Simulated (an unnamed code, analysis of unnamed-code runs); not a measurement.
## SrCl2 (Fm-3m): V_Cl, q = +1

One charge state (+1) of a vacancy in SrCl2 (Fm-3m), run in a cell of 81 host atoms with 1 Cl taken out.

Calculated with the unnamed code; plane-wave PAW DFT, LDA; relaxation and single points of a defect supercell at fixed charge in a uniform background.

## (1) Set-up

The cell holds 80 atoms: 27 Sr and 53 Cl. Its edges and angles: a = 14.429 Å, b = 14.429 Å, c = 14.429 Å, α = 60.0°, β = 60.0°, γ = 60.0°. It derives from SrCl2 (space group Fm-3m). Nearest the centre at fractional (0.250, 0.583, 0.583): Sr24 at 2.95 Å, Sr51 at 2.95 Å, Sr48 at 2.95 Å, Sr42 at 2.95 Å, Cl26 at 3.40 Å, Cl17 at 3.40 Å, Cl23 at 3.40 Å, Cl41 at 3.40 Å. The cell carries charge +1.

As a file:

```xyz
80
Lattice="0.0000 10.2029 10.2029 10.2029 0.0000 10.2029 10.2029 10.2029 0.0000" Properties=species:S:1:pos:R:3 pbc="T T T"
Sr    0.0000    0.0000    0.0000
Cl    5.1014    5.1014    5.1014
Cl    1.7005    1.7005    1.7005
Sr    3.4010    3.4010    0.0000
Cl    8.5024    8.5024    5.1014
Cl    5.1014    5.1014    1.7005
Sr    6.8019    6.8019    0.0000
Cl   11.9034   11.9034    5.1014
Cl    8.5024    8.5024    1.7005
Sr    3.4010    0.0000    3.4010
Cl    8.5024    5.1014    8.5024
Cl    5.1014    1.7005    5.1014
Sr    6.8019    3.4010    3.4010
Cl    8.5024    5.1014    5.1014
Sr   10.2029    6.8019    3.4010
Cl   15.3043   11.9034    8.5024
Cl   11.9034    8.5024    5.1014
Sr    6.8019    0.0000    6.8019
Cl   11.9034    5.1014   11.9034
Cl    8.5024    1.7005    8.5024
Sr   10.2029    3.4010    6.8019
Cl   15.3043    8.5024   11.9034
Cl   11.9034    5.1014    8.5024
Sr   13.6038    6.8019    6.8019
Cl   18.7053   11.9034   11.9034
Cl   15.3043    8.5024    8.5024
Sr    0.0000    3.4010    3.4010
Cl    5.1014    8.5024    8.5024
Cl    1.7005    5.1014    5.1014
Sr    3.4010    6.8019    3.4010
Cl    8.5024   11.9034    8.5024
Cl    5.1014    8.5024    5.1014
Sr    6.8019   10.2029    3.4010
Cl   11.9034   15.3043    8.5024
Cl    8.5024   11.9034    5.1014
Sr    3.4010    3.4010    6.8019
Cl    8.5024    8.5024   11.9034
Cl    5.1014    5.1014    8.5024
Sr    6.8019    6.8019    6.8019
Cl   11.9034   11.9034   11.9034
Cl    8.5024    8.5024    8.5024
Sr   10.2029   10.2029    6.8019
Cl   15.3043   15.3043   11.9034
Cl   11.9034   11.9034    8.5024
Sr    6.8019    3.4010   10.2029
Cl   11.9034    8.5024   15.3043
Cl    8.5024    5.1014   11.9034
Sr   10.2029    6.8019   10.2029
Cl   15.3043   11.9034   15.3043
Cl   11.9034    8.5024   11.9034
Sr   13.6038   10.2029   10.2029
Cl   18.7053   15.3043   15.3043
Cl   15.3043   11.9034   11.9034
Sr    0.0000    6.8019    6.8019
Cl    5.1014   11.9034   11.9034
Cl    1.7005    8.5024    8.5024
Sr    3.4010   10.2029    6.8019
Cl    8.5024   15.3043   11.9034
Cl    5.1014   11.9034    8.5024
Sr    6.8019   13.6038    6.8019
Cl   11.9034   18.7053   11.9034
Cl    8.5024   15.3043    8.5024
Sr    3.4010    6.8019   10.2029
Cl    8.5024   11.9034   15.3043
Cl    5.1014    8.5024   11.9034
Sr    6.8019   10.2029   10.2029
Cl   11.9034   15.3043   15.3043
Cl    8.5024   11.9034   11.9034
Sr   10.2029   13.6038   10.2029
Cl   15.3043   18.7053   15.3043
Cl   11.9034   15.3043   11.9034
Sr    6.8019    6.8019   13.6038
Cl   11.9034   11.9034   18.7053
Cl    8.5024    8.5024   15.3043
Sr   10.2029   10.2029   13.6038
Cl   15.3043   15.3043   18.7053
Cl   11.9034   11.9034   15.3043
Sr   13.6038   13.6038   13.6038
Cl   18.7053   18.7053   18.7053
Cl   15.3043   15.3043   15.3043
```

Known beforehand: the electronic dielectric constant, 3.02, and the static one, 7.80, from a response run on this crystal (DFPT, PBEsol) at that run's own cell.

The cell's shortest repeat is 14.4 Å.

## (2) Relaxation, LDA

Each atom starts 0.05 Å or so off its site in a random direction: a symmetric start keeps its symmetry, and would miss off-centre moves and Jahn–Teller distortions. Forces are taken at the zone centre alone. The cell holds 1 electron fewer than the neutral one, with a uniform background that keeps it neutral on the whole.

The input, qp1.relax_smeared/input.yaml:

```yaml
crystal:
  lattice:
    - [0.0, 3.40095888, 3.40095888]
    - [3.40095888, 0.0, 3.40095888]
    - [3.40095888, 3.40095888, 0.0]
  atoms:
    - { symbol: Sr, position: [0.0, 0.0, 0.0] }
    - { symbol: Cl, position: [0.75, 0.75, 0.75] }
    - { symbol: Cl, position: [0.25, 0.25, 0.25] }
  supercell: [3, 3, 3]
  defects: [{ vacancy: 13 }]
total_charge: 1
basis:
  ecutwfc: 420
  xc_grid: 2
hamiltonian:
  xc: lda
kpoints:
  mp_grid: { grid: [1, 1, 1] }
scf:
  occupations: { method: fermi_dirac, width: 0.01 }
  max_iter: 100
output:
  forces: true
  charged_corrections: { epsilon: 3.02, static_epsilon: 7.8 }
relax:
  f_tol: 0.01
  max_steps: 80
  random_displacement: { amplitude: 0.05, seed: 7 }
checkpoint:
  write: "../qp1.relax_smeared.run"
  compress: false
  write_wavefunctions: true
  write_every: 100000
```

Started as:

```
$ dft run input.yaml --threads 4 --pin off --max-ram 7536MiB --backend cpu --events-out ev --progress --plain --runs-dir out
```

Numbers of over 12 decimals in the logs are rounded to 6 here.

Log:

```text
[... repeated set-up lines and file paths are left out, and long positions are rounded to six places ...]
Engine: dft, x86_64-unknown-linux-gnu
Pseudopotentials: kind: paw
Pseudopotential: Sr, paw, valence charge 10, recommended cutoff 420 eV (normal), Sr.paw
Pseudopotential: Cl, paw, valence charge 7, recommended cutoff 420 eV (normal), Cl.paw
Functional definition: SPW92
  exchange = slater_x
  correlation = pw_c
Crystal: 80 atoms, lattice volume = 2124.212 Å³
Basis set: ecut = 420 eV, 41391 PW (Γ), exchange–correlation on 200×200×200 points (8 copies of the dense FFT grid, shifted against one another)
Bands: 400, of which v1, the nominal top of the filled ones, is band 320 counted from 1 (319 counted from 0)
Symmetry: 1 space group operations
k-points: 1
Non-local potential: Sr, projectors of the file, l = 0: 3, l = 1: 2, l = 2: 2
Non-local potential: Cl, projectors of the file, l = 0: 2, l = 1: 2, l = 2: 2
PAW form: soft (Blöchl's): semilocal exchange-correlation on the pseudo side does not see the compensation charge
PAW frozen core: Sr, regenerated for the run's functional, and the local potential with it (the file was generated under x = pbe(κ = 0.804, μ = 0.219515), c = pbe(β = 0.066725))
PAW frozen core: Cl, regenerated for the run's functional, and the local potential with it (the file was generated under x = pbe(κ = 0.804, μ = 0.219515), c = pbe(β = 0.066725))
PAW one-centre angular grid: Sr, 110 points (default); XC on 64 Gauss nodes
PAW one-centre angular grid: Cl, 110 points (default); XC on 64 Gauss nodes
Initial density: superposition of atomic densities (neutral atoms scaled as one to the charged cell's electrons: chi_scale 0, normalization atom), corrected by the library's trained network
Initial wavefunctions: pseudopotential atomic-orbital guess
Functional: x = slater, c = lda
SCF iter   1: F=—  HF=-148541.121367 eV  |F-HF|=—  |Δ(HF+E_count)|=         —  Δρ=6.13e-3  dr2=7.85e-1  ethr=1.77e-3  ⟨swp⟩=11.0  Hψ=2184  notcnv=0  defer=69
preconditioner: auto → Resta (q_TF=auto, 2.234 Å⁻¹)  ε∞=3.1  [insulator: Δε(μ)=3.612 eV  Ē_g=13.603 eV  σ=0.010 eV  W_gap=1.00  n_scr=410 (ndim 8)  ℏωp=19.5 eV  f_vac=0.082  D(μ)=0.00/eV (n_scr^D=0)  ε∞_Penn≈3.1]
SCF iter   2: F=—  HF=-148540.926049 eV  |F-HF|=—  |Δ(HF+E_count)|=   1.95e-1  Δρ=3.10e-3  dr2=1.78e-1  ethr=1.23e-4  ⟨swp⟩=3.0  Hψ=627  notcnv=0  defer=75
SCF iter   3: F=—  HF=-148540.881213 eV  |F-HF|=—  |Δ(HF+E_count)|=   4.48e-2  Δρ=5.09e-4  dr2=8.69e-3  ethr=2.77e-5  ⟨swp⟩=3.0  Hψ=624  notcnv=0  defer=75
SCF iter   4: F=—  HF=-148540.882105 eV  |F-HF|=—  |Δ(HF+E_count)|=   8.92e-4  Δρ=1.13e-4  dr2=7.57e-4  ethr=1.36e-6  ⟨swp⟩=3.0  Hψ=627  notcnv=0  defer=75
SCF iter   5: F=—  HF=-148540.882571 eV  |F-HF|=—  |Δ(HF+E_count)|=   4.66e-4  Δρ=3.81e-5  dr2=8.60e-5  ethr=1.18e-7  ⟨swp⟩=3.0  Hψ=692  notcnv=0  defer=75
SCF iter   6: F=—  HF=-148540.882632 eV  |F-HF|=—  |Δ(HF+E_count)|=   6.10e-5  Δρ=1.61e-5  dr2=8.49e-6  ethr=1.34e-8  ⟨swp⟩=2.0  Hψ=646  notcnv=0  defer=75
SCF iter   7: F=-148540.882632 eV  HF=-148540.882632 eV  |F-HF|=1.94e-7  |Δ(HF+E_count)|=   2.35e-7  Δρ=3.83e-6  dr2=3.55e-7  ethr=3.91e-10  ⟨swp⟩=4.0  Hψ=1336  notcnv=0
SCF 1 converged in 7 iterations: F = -148540.882632 eV  dr2 = 3.55e-7
  greatest PAW one-centre occupation: 0.986 electrons in one spin orbital (limit 2), on the Sr atom at site 23 (counted from 0), in its partial waves of l = 0
relax step   1: F+E_penalty+E_count = -148540.88263237 eV  Δ(F+E_penalty+E_count) = +0.000e0 eV  max|allowed force component| = 7.748e-1 eV/Å  Δτ_max = 0.0000 Å  (7 SCF iters, dr2 threshold 2.50e-6 eV, accepted)
[... the SCF cycles and remarks between the steps are left out from here to the last step ...]
relax step   2: F+E_penalty+E_count = -148541.76147439 eV  Δ(F+E_penalty+E_count) = -8.788e-1 eV  max|allowed force component| = 2.897e-1 eV/Å  Δτ_max = 0.1949 Å  (6 SCF iters, dr2 threshold 3.75e-5 eV, accepted)
relax step   3: F+E_penalty+E_count = -148541.98230785 eV  Δ(F+E_penalty+E_count) = -2.208e-1 eV  max|allowed force component| = 2.566e-2 eV/Å  Δτ_max = 0.1701 Å  (6 SCF iters, dr2 threshold 5.24e-6 eV, accepted)
SCF iter   1: F=—  HF=-148541.985928 eV  |F-HF|=—  |Δ(HF+E_count)|=         —  Δρ=4.06e-4  dr2=6.82e-3  ethr=2.43e-6  ⟨swp⟩=8.0  Hψ=1367  notcnv=0  defer=72
SCF iter   2: F=—  HF=-148541.983924 eV  |F-HF|=—  |Δ(HF+E_count)|=   2.00e-3  Δρ=1.61e-4  dr2=7.69e-4  ethr=1.07e-6  ⟨swp⟩=2.0  Hψ=721  notcnv=0  defer=72
SCF iter   3: F=—  HF=-148541.983630 eV  |F-HF|=—  |Δ(HF+E_count)|=   2.93e-4  Δρ=4.23e-5  dr2=2.81e-5  ethr=1.20e-7  ⟨swp⟩=2.0  Hψ=616  notcnv=0  defer=72
SCF iter   4: F=—  HF=-148541.983765 eV  |F-HF|=—  |Δ(HF+E_count)|=   1.35e-4  Δρ=5.95e-6  dr2=1.31e-6  ethr=4.40e-9  ⟨swp⟩=2.0  Hψ=646  notcnv=0  defer=72
SCF iter   5: F=—  HF=-148541.983765 eV  |F-HF|=—  |Δ(HF+E_count)|=   4.43e-7  Δρ=1.82e-6  dr2=1.51e-7  ethr=1.56e-11  ⟨swp⟩=5.0  Hψ=1482  notcnv=0
SCF iter   6: F=-148541.983766 eV  HF=-148541.983766 eV  |F-HF|=6.11e-10  |Δ(HF+E_count)|=   1.01e-7  Δρ=5.26e-7  dr2=1.08e-8  ethr=1.56e-11  ⟨swp⟩=4.0  Hψ=1117  notcnv=0
SCF 4 converged in 6 iterations: F = -148541.983766 eV  dr2 = 1.08e-8
relax step   4: F+E_penalty+E_count = -148541.98376554 eV  Δ(F+E_penalty+E_count) = -1.458e-3 eV  max|allowed force component| = 4.875e-3 eV/Å  Δτ_max = 0.0145 Å  (6 SCF iters, accepted)
NSCF: frozen V_eff on 1 k-points
the band table was solved once a step of the walk had ended and its energy, with any forces and stress, was formed, with the checks that follow a solve (1724 applications of the Hamiltonian). They found nothing against the state; [...]
SCF converged after 6 iterations
Free energy (F): -148541.983766 eV
Harris-Foulkes:  -148541.983766 eV  (|F-HF|=6.11e-10)
Internal energy: -148541.983766 eV  (E = F + TS)
E sigma→0 (E₀):  -148541.983766 eV
Fermi energy:    5.854050 eV
--- Per-component energies (eV) ---
  E_band       = -3701.200962
  E_kinetic    = 15211.073714
  E_local      = -31080.465174  (includes V_loc(G=0)·N_el)
  E_nonlocal   = 7164.971132
  E_hartree    = 8464.568144
  E_xc         = -10276.721838
  E_vxc        = -10846.105468  (∫ρ·V_xc dr)
  E_paw        = -103262.618394  (= ΣΔE_a)
  E_vpaw       = -1079.815420  (= ΣTr[D̂ρ^β])
  E_aug_tail   = 0.005224  (compensation charges beyond the density's cutoff)
  E_ewald      = -34780.834291
  E_core_change = 18.037718  (= ΣΔE_core)
  E_smearing   = -0.000000  (= −TS)
  E_closure    = 0.000000  (closes the sum)
  E_deformation_potential = 12.332578  (in the stress; not in F)
  Σ components = -148541.983766   (vs F -148541.983766, Δ=0.00e0)
--- Forces (eV/Å), atoms counted from 1 ---
  atom   1  Sr    -0.00076727     0.00045614     0.00069787
  atom   2  Cl    -0.00075146     0.00060688     0.00071721
  [... 14 atoms left out ...]
  atom  17  Cl     0.00067400     0.00013507    -0.00272291
  [... 5 atoms left out ...]
  atom  23  Cl    -0.00016129    -0.00190771    -0.00131146
  atom  24  Sr     0.00407508    -0.00471651    -0.00415357
  [... 1 atom left out ...]
  atom  26  Cl     0.00250649    -0.00076054     0.00134771
  [... 14 atoms left out ...]
  atom  41  Cl    -0.00174996     0.00017832    -0.00060915
  atom  42  Sr    -0.00387303     0.00408325    -0.00420047
  [... 1 atom left out ...]
  atom  44  Cl    -0.00037302     0.00209443    -0.00004356
  [... 3 atoms left out ...]
  atom  48  Sr    -0.00404886    -0.00410160     0.00487528
  [... 1 atom left out ...]
  atom  50  Cl    -0.00057725     0.00029108     0.00180728
  atom  51  Sr     0.00405349     0.00364564     0.00419002
  [... 29 atoms left out ...]
  max |Σ_I F_I| component: 2.38e-6 eV/Å
--- Charged-cell corrections in eV (Makov–Payne, q = +1.000 e, ε = 7.800) ---
  F (periodic)     = -148541.983766  (uncorrected; the corrections below are reported, never added to it)
  E_corr1          = +0.207396  (monopole, q²α_M/2εL)
  F Makov-Payne    = -148541.776369  (F + E_corr1; no measured alignment; for a localised charge, not one spread in a band: unchecked)
  no potential alignment in this run, which stands beside a crystal: run the host's input off dft write-host-input, and read the two finished runs by dft place-levels (neither reads a slab, a wire or a sheet, whose cell leaves a vacuum)
--- Band table (eV) ---
  k-point 0: bands = ["-28.9963", "-28.9954", "-28.9953", "-28.9952", [... 392 left out ...] "10.8130", "10.8131", "10.8542", "10.8933"]
--- Relaxed structure (4 steps of the walk, 4 accepted, 0 SCFs on fresh bases) ---
  F+E_penalty+E_count = -148541.98376554 eV   max|allowed force component| = 4.875e-3 eV/Å
  atoms:
    - { symbol: Sr, position: [0.000273, 6.328444303260096e-5, -0.000200] }
    - { symbol: Cl, position: [0.249165, 0.250397, 0.250172] }
    [... 14 atoms left out ...]
    - { symbol: Cl, position: [0.096049, 0.429721, 0.737051] }
    [... 5 atoms left out ...]
    - { symbol: Cl, position: [0.096005, 0.737411, 0.429428] }
    - { symbol: Sr, position: [-0.017821, 0.672752, 0.672504] }
    [... 1 atom left out ...]
    - { symbol: Cl, position: [0.095998, 0.737295, 0.737173] }
    [... 14 atoms left out ...]
    - { symbol: Cl, position: [0.403690, 0.429689, 0.429408] }
    - { symbol: Sr, position: [0.339077, 0.315869, 0.672475] }
    [... 1 atom left out ...]
    - { symbol: Cl, position: [0.403651, 0.429709, 0.737113] }
    [... 3 atoms left out ...]
    - { symbol: Sr, position: [0.339041, 0.672737, 0.315618] }
    [... 1 atom left out ...]
    - { symbol: Cl, position: [0.403616, 0.737359, 0.429483] }
    - { symbol: Sr, position: [0.339052, 0.672746, 0.672531] }
    [... 29 atoms left out ...]
```

It took 72 s on 4 threads of Intel Xeon Platinum 8488C (Sapphire Rapids), shared host; peak memory 2.6 GiB.

Step by step:

| step | energy less that of the first step (eV) | largest force component (eV/Å) |
| --- | --- | --- |
| 1 | 0.0000 | 0.7748 |
| 2 | -0.8788 | 0.2897 |
| 3 | -1.0997 | 0.0257 |
| 4 | -1.1011 | 0.0049 |

The atoms that moved most (Å, from the sites as typed, ahead of the random displacement, the mean shift of all atoms taken out):

| atom | dx | dy | dz | length |
| --- | --- | --- | --- | --- |
| Cl17 | 0.000 | 0.000 | 0.263 | 0.263 |
| Cl50 | 0.000 | 0.000 | -0.262 | 0.262 |
| Cl26 | -0.262 | 0.001 | -0.001 | 0.262 |
| Cl44 | 0.000 | -0.262 | 0.000 | 0.262 |
| Cl23 | 0.000 | 0.262 | 0.001 | 0.262 |
| Cl41 | 0.261 | 0.000 | 0.000 | 0.261 |
| Sr51 | 0.120 | 0.121 | 0.120 | 0.208 |
| Sr42 | -0.120 | 0.120 | -0.120 | 0.208 |

The largest force component ends at 0.0049 eV/Å, within the tolerance of 0.01 eV/Å. The energy fell by 1.10 eV, counted from the randomly displaced start.

The atoms nearest to the centre after the run:

| atom | distance (Å) |
| --- | --- |
| Cl44 | 3.137 |
| Cl17 | 3.138 |
| Cl41 | 3.138 |
| Cl50 | 3.139 |
| Cl26 | 3.140 |
| Cl23 | 3.141 |
| Sr42 | 3.151 |
| Sr51 | 3.153 |
| Sr48 | 3.154 |
| Sr24 | 3.155 |

(Continued in part 2 of 2.)

[Logs are printed without paths, hosts, clocks, repeated set-up lines and the standing remarks that a program may print on its own settings, such as how far it seeks lower states.]

[Hosts, paths, dates, database ids (printed as entryN), source tags and the programs' standing remarks are cut or masked in the printed files.]

[A defect's name tells the site on which it was built; relaxed atoms can leave that site.]

[For some hosts the program warned that the k-mesh of the response run may be too coarse for force constants and the static dielectric constant; such warnings are not shown here.]
